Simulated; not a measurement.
# Mg_Ca in CaO (Fm-3m), charge 0, part 2 of 2

Wanted: the geometry of Mg_Ca at charge 0 in CaO (Fm-3m), and the states that it brings. We take a cell of 64 host atoms with 1 Ca taken out and 1 Mg put in.

Plane-wave PAW DFT, PBE; relaxation and single points of a defect supercell.

So far: Set-up; Relaxation, PBE.

### Step 3. Levels and charges at this geometry

Level of this step: plane-wave PAW DFT, PBE; single point of a neutral defect supercell on the structure relaxed with PBE; PAW set soft_1.

Defect states can disperse in a cell of this size, so the energy is taken again at a 2×2×2 shifted mesh, on the relaxed structure. This run also reports how far each state near the gap is spread.

The sampling is now a 2×2×2 shifted mesh.

File q0.point/input.yaml:

```yaml
crystal:
  checkpoint: "../q0.relax_smeared.run"
  host: checkpoint
basis:
  ecutwfc: 420
  xc_grid: 2
hamiltonian:
  xc: pbe
  pseudopotentials: { kind: paw, paw: { folder: soft_1 } }
kpoints:
  mp_grid: { grid: [2, 2, 2], shift: [0.5, 0.5, 0.5] }
scf:
  occupations: { method: fermi_dirac, width: 0.01 }
  max_iter: 80
output:
  forces: true
  eigenvalues: true
  charged_corrections:
    epsilon: 3.79
    static_epsilon: 16.74
    defect_position: [0.5, 0.5, 0.5]
  eigenstates: { localisation: true }
  populations: true
  band_densities: [{ bands: [v1, v1] }, { bands: [c1, c1] }]
  write_density: true
  write_potential: true
  volumetric_format: npy
checkpoint:
  read: "../q0.relax_smeared.run"
  write: "../q0.point.run"
  compress: false
  write_wavefunctions: false
  write_every: 100000
```

Launch:

```
$ dft run input.yaml --threads 4 --pin off --max-ram 7536MiB --backend cpu --events-out ev --progress --plain --runs-dir out
```

Numbers of over 12 decimals in the logs are rounded to 6 here.

Output:

```text
[...]
Warning: the atoms were moved onto the symmetric positions of the space group found under crystal.symmetry.tolerance 1.0e-5 (fractional; [...]
Warning: checkpoint.read: the run can stay near the saved state's solution: 56 site(s) moved relative to the saved geometry (max |Δs| = 8.177e-6 fractional); [...]
crystal.checkpoint: the structure is that of <dir>, a `relax` run, at its step 5: its result, under pbe at a charge of 0 e; 64 atoms read, 0 with a starting moment; crystal.structure_sha256 for this input is
[...]
Crystal: 64 atoms, lattice volume = 901.547 Å³
Basis set: ecut = 420 eV, 17557 PW (Γ), exchange–correlation on 144×144×144 points (8 copies of the dense FFT grid, shifted against one another)
Bands: 320, of which v1, the nominal top of the filled ones, is band 256 counted from 1 (255 counted from 0)
Symmetry: 2 space group operations
[...]
k-points: 3 of 8 (time reversal used)
[...]
iter 1 solved again at ethr=1.80e-5 eV; its pass at ethr=3.10e-3 eV (dr2=9.20e-2 eV) is discarded
[...]
SCF iter   7: F=-76513.036188 eV  HF=-76513.036188 eV  |F-HF|=1.74e-8  |Δ(HF+E_count)|=   3.67e-7  Δρ=2.61e-6  dr2=5.57e-8  ethr=1.95e-11  ⟨swp⟩=22.0  Hψ=8196  notcnv=0
SCF 1 converged in 7 iterations: F = -76513.036188 eV  dr2 = 5.57e-8
[...]
SCF converged after 7 iterations
Free energy (F): -76513.036188 eV
[...]
Internal energy: -76513.036188 eV  (E = F + TS)
E sigma→0 (E₀):  -76513.036188 eV
Fermi energy:    9.425741 eV
[...]
--- Forces (eV/Å), atoms counted from 1 ---
  atom   1  Ca     0.00015378    -0.00015378    -0.00039462
  atom   2  Ca     0.00023272    -0.00131598    -0.00127820
  [... 24 atoms left out ...]
  atom  27  Ca     0.00103599     0.00020607    -0.00138710
  [... 3 atoms left out ...]
  atom  31  O     -0.01049978     0.00003223     0.00034947
  [... 10 atoms left out ...]
  atom  42  Ca     0.00007293     0.00098042    -0.00104647
  [... 3 atoms left out ...]
  atom  46  O     -0.00007634    -0.00998977     0.00008318
  [... 6 atoms left out ...]
  atom  53  O     -0.00017776     0.00017776    -0.00893091
  [... 3 atoms left out ...]
  atom  57  Mg     0.00013972    -0.00013972    -0.00089518
  atom  58  Ca    -0.00020607    -0.00103599    -0.00138710
  [... 2 atoms left out ...]
  atom  61  O      0.00010564    -0.00010564     0.01148672
  atom  62  O     -0.00003223     0.01049978     0.00034947
  atom  63  O      0.00998977     0.00007634     0.00008318
  [... 1 atom left out ...]
  max |Σ_I F_I| component: 9.21e-5 eV/Å
--- Band table (eV) ---
[...]
[... further k-points left out ...]
--- Löwdin populations: 64 sites ---
  site symbol       q [e]
     0     Ca      8.3572
     1     Ca      8.3569
  [... 24 atoms left out ...]
    26     Ca      8.3581
  [... 3 atoms left out ...]
    30      O      7.3294
  [... 10 atoms left out ...]
    41     Ca      8.3581
  [... 3 atoms left out ...]
    45      O      7.3294
  [... 6 atoms left out ...]
    52      O      7.3293
  [... 3 atoms left out ...]
    56     Mg      8.5017
    57     Ca      8.3581
  [... 2 atoms left out ...]
    60      O      7.3294
    61      O      7.3294
    62      O      7.3294
  [... 1 atom left out ...]
  spilling = 0.019173 (of n_electrons = 512.000000)
--- Band densities, each state counted as filled ---
  window                                       electrons  max residual (eV)  cut levels
  bands: [v1, v1]                               2.000000             2.7e-9           3
  bands: [c1, c1]                               2.000000             1.9e-4           3
```

Run time: 79 s. Hardware: 4 threads of Arm Neoverse V2, shared host; peak memory 3.9 GiB.

Under PBE at a 2×2×2 shifted mesh the largest force component on this structure is 0.01 eV/Å.

From eigenstates.tsv, first k-point; energies on the run's zero. The participation number counts the atoms that a state is spread over, of 64; bands count from 0.

```tsv
spin	band	energy (eV)	occupation	participation	largest share on	share
both	250	6.976	2.00	28.1	O32	0.07
both	251	7.072	2.00	32.9	O8	0.05
both	252	7.072	2.00	32.9	O8	0.05
both	253	7.073	2.00	31.9	O32	0.04
both	254	7.237	2.00	36.1	O64	0.03
both	255	7.237	2.00	36.1	O64	0.03
both	256	11.618	0.00	54.2	Ca1	0.03
both	257	11.619	0.00	54.1	Ca1	0.02
both	258	11.619	0.00	54.1	Ca1	0.02
both	259	12.103	0.00	52.2	Ca9	0.03
both	260	12.103	0.00	52.2	Ca33	0.03
```

Under PBE at the first k-point of a 2×2×2 shifted mesh, the highest filled state is spread over 36 of 64 atoms, and the lowest empty one, 4.38 eV above it, is spread over 54 of 64 atoms.

Löwdin populations of the atoms near the centre, and their excess over far atoms of the same element, which can also hold differences between inequivalent host sites (the log counts sites from 0):

```tsv
atom	distance from the centre (Å)	electrons	excess
Mg57	0.00	8.502	-
O61	2.32	7.329	-0.002
O31	2.32	7.329	-0.002
O46	2.32	7.329	-0.002
O62	2.32	7.329	-0.002
O63	2.32	7.329	-0.002
O53	2.32	7.329	-0.002
Ca27	3.38	8.358	0.001
```

Smooth density of the highest filled band in the ac plane at fractional y = 0.500, through the centre, with atoms of Ca and O and Mg within 0.45 Å of it.

Values in units of 1e-2 Å⁻³, 13 rows by 16 columns, each cell a mean:
```
0.0 0.0 0.2 1.5 2.4 0.4 0.0 0.0 0.0 0.0 0.2 1.7 2.3 0.4 0.0 0.0
0.1 0.0 0.0 0.1 0.2 0.1 0.0 0.1 0.1 0.0 0.0 0.1 0.2 0.0 0.0 0.1
2.2 0.4 0.0 0.0 0.1 0.0 0.2 1.3 1.8 0.4 0.0 0.0 0.1 0.0 0.2 1.5
3.6 0.6 0.1 0.1 0.1 0.0 0.3 2.8 4.1 0.7 0.1 0.1 0.1 0.0 0.3 2.5
0.3 0.1 0.0 0.1 0.1 0.0 0.1 0.3 0.4 0.1 0.0 0.1 0.1 0.0 0.0 0.2
0.0 0.0 0.1 0.8 1.6 0.4 0.0 0.0 0.0 0.0 0.2 1.2 1.2 0.2 0.0 0.0
0.0 0.0 0.2 2.1 4.8 1.0 0.1 0.0 0.0 0.0 0.4 3.7 3.6 0.4 0.0 0.0
0.0 0.0 0.1 0.4 0.8 0.2 0.0 0.0 0.0 0.0 0.1 0.6 0.6 0.1 0.0 0.0
0.6 0.2 0.0 0.0 0.1 0.0 0.1 0.7 0.9 0.2 0.0 0.0 0.1 0.0 0.1 0.5
4.4 0.7 0.1 0.1 0.1 0.1 0.3 3.1 4.5 0.8 0.1 0.1 0.1 0.0 0.3 3.0
1.2 0.3 0.0 0.0 0.0 0.0 0.1 0.7 0.9 0.2 0.0 0.0 0.1 0.0 0.1 0.8
0.1 0.0 0.0 0.2 0.3 0.1 0.0 0.0 0.0 0.0 0.1 0.3 0.3 0.1 0.0 0.1
0.0 0.0 0.2 2.2 3.6 0.6 0.1 0.0 0.0 0.0 0.3 2.5 3.4 0.5 0.1 0.0
```
Columns run along a (9.7 Å), rows up along c (9.7 Å). Atoms in or near the plane, at fractional coordinates: Ca at (0.00, 0.00), Ca at (0.25, 0.25), O at (0.00, 0.25), O at (0.25, 0.00), Ca at (0.00, 0.50), Ca at (0.25, 0.75), O at (0.00, 0.75), O at (0.26, 0.50), Ca at (0.50, 0.00), Ca at (0.75, 0.25), O at (0.50, 0.26), O at (0.75, 0.00), Mg at (0.50, 0.50), Ca at (0.75, 0.75) and more.

Smooth density of the lowest empty band in the ac plane at fractional y = 0.500, through the centre, with atoms of Ca and O and Mg within 0.45 Å of it.

Ten steps, logarithmic in the rise over the least value, from '0' (0.01 × 1e-3 Å⁻³) to '9' (8.97 × 1e-3 Å⁻³), each cell a mean:
```
997434775347999854467644589
787654444567878875544455788
366665335666634666542456665
245666556665423466764676653
544568888754344346888876545
763248998522576423799963247
754458998633677534799974346
445578778654454445787876544
256666435554322345552566654
577654234443201334432356676
897643455322101223455435689
996324776310000012477532489
997433676321101112467533589
787653344433201233444345788
366665324543211344542456665
345667556654333345664676653
554568888644566445798976445
763248998523677423799963247
754468998643465335799975446
445667778764333456776776544
256666435666523566652566654
477665334567756776542456676
898644554457989965456545689
996325775336999842468632479
```
Columns run along a (9.7 Å), rows up along c (9.7 Å). Atoms in or near the plane, at fractional coordinates: Ca at (0.00, 0.00), Ca at (0.25, 0.25), O at (0.00, 0.25), O at (0.25, 0.00), Ca at (0.00, 0.50), Ca at (0.25, 0.75), O at (0.00, 0.75), O at (0.26, 0.50), Ca at (0.50, 0.00), Ca at (0.75, 0.25), O at (0.50, 0.26), O at (0.75, 0.00), Mg at (0.50, 0.50), Ca at (0.75, 0.75) and more.

Electrostatic potential energy in the ac plane at fractional y = 0.500, through the centre, with atoms of Ca and O and Mg within 0.45 Å of it. With pseudopotentials it is smooth inside the atoms' cores, unlike the true potential.

Ten even steps from '0' (-60 eV) to '9' (11 eV), each cell a mean:
```
037997446997301589854599851
578999889998756799998999986
999999999999989999999999999
999998888999999999988899999
689986335899877999743479997
359984003799534798510168974
469984103799534798620269984
799997557899877999865689998
999999889999999999998999999
789999999999988999999999988
357999667998533799966799863
026997435997200499743599840
037998546998301599854699851
568999889999766899988999986
899999999999999999999999999
999998778999999999987899999
579986335899755899742479996
359983003799534798510168974
469984114799755898620269985
899997667899999999865689998
999999999999999999999999999
789999999999878899999999988
258998668998533689975799863
026996336996200489843489840
```
Columns run along a (9.7 Å; values clipped at the 3rd and 97th percentile), rows up along c (9.7 Å). Atoms in or near the plane, at fractional coordinates: Ca at (0.00, 0.00), Ca at (0.25, 0.25), O at (0.00, 0.25), O at (0.25, 0.00), Ca at (0.00, 0.50), Ca at (0.25, 0.75), O at (0.00, 0.75), O at (0.26, 0.50), Ca at (0.50, 0.00), Ca at (0.75, 0.25), O at (0.50, 0.26), O at (0.75, 0.00), Mg at (0.50, 0.50), Ca at (0.75, 0.75) and more.

### Step 4. What came out

```
charge                                                                 : 0
total moment                                                           : none, the run has no spin polarisation
energy gained in the first finished relaxation of this state as set up : 0.35 eV, from the randomly displaced start
largest displacement from the ideal sites                              : 0.10 Å
neighbours of Mg57                                                     : O 2.32, O 2.32, O 2.32, O 2.32, O 2.32, O 2.32 Å
move of Mg57 off its site                                              : 0.00 Å
highest filled state at the first k-point                              : spread over 36 of 64 atoms
lowest empty state at the first k-point                                : 4.38 eV above it, spread over 54 of 64 atoms
```

**Reading.** At charge 0 the cell relaxes by 0.35 eV from its start (a figure that depends in part on that start) in its first finished relaxation; after the last one (PBE) atoms stand up to 0.10 Å from the ideal sites; at the first k-point the highest filled state is spread over 36 of 64 atoms and the lowest empty one lies 4.38 eV above it. place-levels (PBE) holds charge 0 at 0 μB. The energy fell by 0.353 eV from the randomly displaced start; against the sites as typed, O61 ends farthest off, by 0.10 Å, once the mean shift is taken out. Limits: PBE makes the gap too small and tends to spread out bound carriers.

[Logs are printed without paths, hosts, clocks, repeated set-up lines and the standing remarks that a program may print on its own settings, such as how far it seeks lower states.]

[Hosts, paths, dates, database ids (printed as entryN), source tags and the programs' standing remarks are cut or masked in the printed files.]

[A defect's name tells the site on which it was built; relaxed atoms can leave that site.]

[For some hosts the program warned that the k-mesh of the response run may be too coarse for force constants and the static dielectric constant; such warnings are not shown here.]
